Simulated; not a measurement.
# Quasiparticle gap of CaMoO4 (I4_1/a)

How far does one-shot GW move the LDA gap of CaMoO4 (I4_1/a)?

Calculated with an electronic-structure code; LDA, then G0W0 on it, plane waves, PAW.

**The experiments to reproduce.**

- Gap 4.5 ± 0.05 eV: direct optical gap from absorption edge; optical absorption; bulk crystal (thin platelet cleaved from flux-grown single crystal) (“The high-pressure behavior of CaMoO4”, 2017, arxiv:1709.09825).

Most raw output is cut from this account.

### 1. Set-up

Symmetry: I4_1/a, No. 88, tetragonal system. The conventional cell has a = 5.224 Å, b = 5.224 Å, c = 11.428 Å, α = 90.00°, β = 90.00°, γ = 90.00°. Ca has 8 O at 2.44 to 2.47 Å nearest. Nearest to Mo lie 4 O at 1.77 Å. O has 1 Mo at 1.77 Å and 2 Ca at 2.44 to 2.47 Å nearest. Farther neighbours and most contacts between anions are not listed.

The cell and positions come from the Crystallography Open Database and are kept as given unless a step says otherwise. The default PAW set here is soft_2. Its files were made with PBE.

### 2. Bands along the symmetry lines

The cheap functional maps the bands first; the places of the edges decide which points the dearer methods must see.

This step: DFT, LDA, plane waves, PAW.

Contents of input.yaml:

```yaml
crystal:
  lattice:
    - [-2.6118, 2.6118, 5.71425]
    - [2.6118, -2.6118, 5.71425]
    - [2.6118, 2.6118, -5.71425]
  atoms:
    - { symbol: Ca, position: [0.75, 0.25, 0.5] }
    - { symbol: Ca, position: [0.0, 0.0, 0.0] }
    - { symbol: Mo, position: [0.25, 0.75, 0.5] }
    - { symbol: Mo, position: [0.5, 0.5, 0.0] }
    - { symbol: O, position: [0.57776, 0.98246, 0.89142] }
    - { symbol: O, position: [0.73246, 0.34104, 0.9047] }
    - { symbol: O, position: [0.09104, 0.68634, 0.10858] }
    - { symbol: O, position: [0.43634, 0.82776, 0.0953] }
    - { symbol: O, position: [0.17224, 0.26754, 0.60858] }
    - { symbol: O, position: [0.01754, 0.90896, 0.5953] }
    - { symbol: O, position: [0.65896, 0.56366, 0.39142] }
    - { symbol: O, position: [0.31366, 0.42224, 0.4047] }
kpoints:
  mp_grid: { grid: [6, 6, 6] }
  band_path:
    path:
      - [[0.0, 0.0, 0.0], [0.0, 0.0, 0.5], [0.25, 0.25, 0.25], [0.0, 0.5, 0.0], [0.0, 0.0, 0.0], [0.5, 0.5, -0.5], [0.30222776, 0.69777224, -0.30222776]]
      - [[-0.30222776, 0.30222776, 0.30222776], [0.0, 0.0, 0.0]]
      - [[0.0, 0.0, 0.5], [-0.10445551, 0.10445551, 0.5]]
      - [[0.5, 0.5, -0.10445551], [0.5, 0.5, -0.5]]
    npoints: 10
hamiltonian:
  xc: lda
scf:
  occupations: { method: fermi_dirac, width: 0.02 }
  n_extra_bands: 8
output:
  eigenvalues: true
```

Started as:

```bash
$ dft run input.yaml --threads 16 --pin off --max-ram 82944MiB --backend cuda --events-out ev --progress --plain --runs-dir out --devices 1 --max-vram 78GiB
```

The job ended after 1.5 s (1 × NVIDIA GB200 (shared by 2 runs) with 16 threads of Arm Neoverse V2, shared host; peak memory 1.1 GiB; 4.9 s of CPU time).

Numbers from this step:

```yaml
filled_bands: 48
gap: 3.413 eV
valence_top_at: Γ
conduction_bottom_at: Γ
least_direct_gap: 3.413 eV
```

The gap is direct, at Γ.

Electronic bands along the path, in eV, zero at the top of the highest nominally filled band:

```
     point  band 45  band 46  band 47  band 48  band 49  band 50  band 51  band 52
         Γ    -0.69    -0.33     0.00     0.00     3.41     3.84     4.18     4.22
   halfway    -0.53    -0.46    -0.45    -0.18     3.62     4.02     4.03     4.34
         X    -0.57    -0.57    -0.46    -0.46     3.73     3.73     4.27     4.27
   halfway    -0.56    -0.56    -0.47    -0.47     3.73     3.73     4.27     4.27
         P    -0.55    -0.55    -0.49    -0.49     3.73     3.73     4.27     4.27
   halfway    -0.65    -0.58    -0.38    -0.29     3.72     3.90     4.11     4.27
         N    -0.62    -0.56    -0.33    -0.27     3.80     3.96     4.03     4.23
   halfway    -0.73    -0.35    -0.19    -0.15     3.58     3.92     4.09     4.25
         Γ    -0.69    -0.33     0.00     0.00     3.41     3.84     4.18     4.22
   halfway    -0.67    -0.23    -0.04    -0.04     3.47     3.77     4.04     4.06
         M    -0.44    -0.44    -0.07    -0.07     3.63     3.63     3.91     3.91
   halfway    -0.48    -0.41    -0.19    -0.08     3.71     3.74     3.93     3.96
         S    -0.60    -0.47    -0.32    -0.14     3.83     3.87     4.04     4.11
jump to S0    -0.60    -0.47    -0.32    -0.14     3.83     3.87     4.04     4.11
   halfway    -0.54    -0.46    -0.25    -0.22     3.62     3.97     4.10     4.29
         Γ    -0.69    -0.33     0.00     0.00     3.41     3.84     4.18     4.22
 jump to X    -0.57    -0.57    -0.46    -0.46     3.73     3.73     4.27     4.27
   halfway    -0.62    -0.55    -0.45    -0.41     3.70     3.78     4.24     4.26
         R    -0.64    -0.53    -0.41    -0.34     3.70     3.83     4.19     4.23
 jump to G    -0.64    -0.53    -0.41    -0.34     3.70     3.83     4.19     4.23
   halfway    -0.43    -0.38    -0.21    -0.17     3.71     3.85     3.96     4.01
         M    -0.44    -0.44    -0.07    -0.07     3.63     3.63     3.91     3.91
```

### 3. One-shot GW

G0W0 replaces the xc potential by the self-energy, built once from these orbitals. Only a window of levels is corrected, while the sums run over the empty bands that the input names. This step takes hard PAW files.

This step: G0W0 on LDA, plane waves, PAW.

input.yaml: that of step 2 with these lines changed.

```diff
@@ -20,15 +20,12 @@
   mp_grid: { grid: [6, 6, 6] }
-  band_path:
-    path:
-      - [[0.0, 0.0, 0.0], [0.0, 0.0, 0.5], [0.25, 0.25, 0.25], [0.0, 0.5, 0.0], [0.0, 0.0, 0.0], [0.5, 0.5, -0.5], [0.30222776, 0.69777224, -0.30222776]]
-      - [[-0.30222776, 0.30222776, 0.30222776], [0.0, 0.0, 0.0]]
-      - [[0.0, 0.0, 0.5], [-0.10445551, 0.10445551, 0.5]]
-      - [[0.5, 0.5, -0.10445551], [0.5, 0.5, -0.5]]
-    npoints: 10
 hamiltonian:
   xc: lda
+  pseudopotentials: { kind: paw, source: dft }
 scf:
-  occupations: { method: fermi_dirac, width: 0.02 }
-  n_extra_bands: 8
-output:
-  eigenvalues: true
+  occupations: { method: fixed }
+gw:
+  n_empty_bands: 524
+  ecut_chi: 130.0
+  qp_bands: [v4, c4]
+  qp_kpoints: band_edges
+  screening: { model: contour_deformation }
```

Wall time 6 min (1 × NVIDIA GB200 (shared by 2 runs) with 16 threads); peak memory 6.8 GiB; 15 min of CPU time.

Numbers from this step:

```
bands summed                                 : 572
RPA ε∞ on this mesh (eigenvalues)            : 3.859, 3.859, 3.897
plane waves in the screening matrix          : 551
q-points in the mesh                         : 216
G0W0 gap on the mesh                         : 5.492 eV
k of the valence top                         : 0, 0, 0
k of the conduction bottom                   : 0, 0, 0
starting gap on the mesh                     : 3.412 eV
Z at the valence top                         : 0.7406
Z at the conduction bottom                   : 0.7816
least direct G0W0 gap on the computed points : 5.492 eV
```

The gap on the mesh goes from 3.41 eV to 5.49 eV, a correction of +2.08 eV. Between the two edge states, bare exchange in place of the xc potential would open the gap by 10.90 eV, and correlation takes back 8.82 eV.

Limits: finite bands, cutoff and mesh; no spin-orbit coupling. v1 is the top filled band, c1 the lowest empty one. The levels before and after the correction (eV, zero at the valence-band top of each column):

```
           conduction bottom  valence top
Kohn-Sham               3.41         0.00
     G0W0               5.49         0.00
```

```
             level  occupation  energy (eV)
Kohn-Sham     Γ v4           2       -0.694
Kohn-Sham     Γ v3           2       -0.337
Kohn-Sham  Γ v2-v1           2        0.000
Kohn-Sham     Γ c1           0        3.412
Kohn-Sham     Γ c2           0        3.843
Kohn-Sham     Γ c3           0        4.177
Kohn-Sham     Γ c4           0        4.217
     G0W0     Γ v4           2       -0.730
     G0W0     Γ v3           2       -0.347
     G0W0  Γ v2-v1           2        0.000
     G0W0     Γ c1           0        5.492
     G0W0     Γ c2           0        5.949
     G0W0     Γ c3           0        6.324
     G0W0     Γ c4           0        6.362
```

The parts of the quasiparticle energy at the two band edges (eV; QP = start + Σx + Σc − Vxc):

```
 run               edge  start      Σx     Σc     Vxc     Z     QP
G0W0        valence top   6.61  -25.82   4.27  -21.03  0.74   6.09
G0W0  conduction bottom  10.02  -15.12  -4.55  -21.24  0.78  11.59
```

### 4. Results

| Quantity | Value |
| --- | --- |
| LDA gap | 3.41 eV, direct |
| G0W0 gap on the mesh | 5.49 eV, from k = Γ to k = Γ |
| GW settings | 6×6×6 mesh, 524 empty bands, screening to 130 eV, hard PAW files |
| known limits | not at the basis limit; no spin-orbit coupling |

**Reading.** G0W0 changes the gap by +2.08 eV, from 3.41 eV to 5.49 eV on the mesh: the valence edge shifts by −0.51 eV and the conduction edge by +1.57 eV on the run's own scale. Z is 0.74 and 0.78 at the edges, as usual for well-defined quasiparticles. The GW step took 6 min, about 242 times the 1.5 s of the LDA step. Bands and cutoff are finite, so the gap is not at the basis limit. The miss can reach some tenths of an eV and take either sign; the mesh is an error of its own. Against experiment, by G0W0@LDA: the direct gap of 5.49 eV lies +0.99 eV from the measured 4.5 ± 0.05 eV (direct, 2017). An exciton line or allowed optical edge lies below the quasiparticle gap by the binding energy; a forbidden edge can push the onset above it. The calculation has static nuclei and no excitons; a measured gap holds zero-point and thermal motion, which mostly lowers it. A miss this large is more than these effects usually give: tightly bound excitons can cover part of it, absorption edges can read low, one-shot GW can overshoot, and the runs shown don't tell these apart. The many-body steps are scalar-relativistic: spin-orbit coupling is not in them.

[Paths, hosts, dates, memory and timing lines, banners, echoed tables and standing remarks are left out of the program output.]

[Logs are printed without paths, hosts, clocks, repeated set-up lines and the standing remarks that a program may print on its own settings, such as how far it seeks lower states.]

[Runs of the session that timed out or met a known fault of the program may be left out.]

[Cells called generated may have been cut or substituted from an entry of the Crystallography Open Database or the Materials Project.]

[Hosts, paths, dates, database ids (printed as entryN), source tags and the programs' standing remarks are cut or masked in the printed files.]
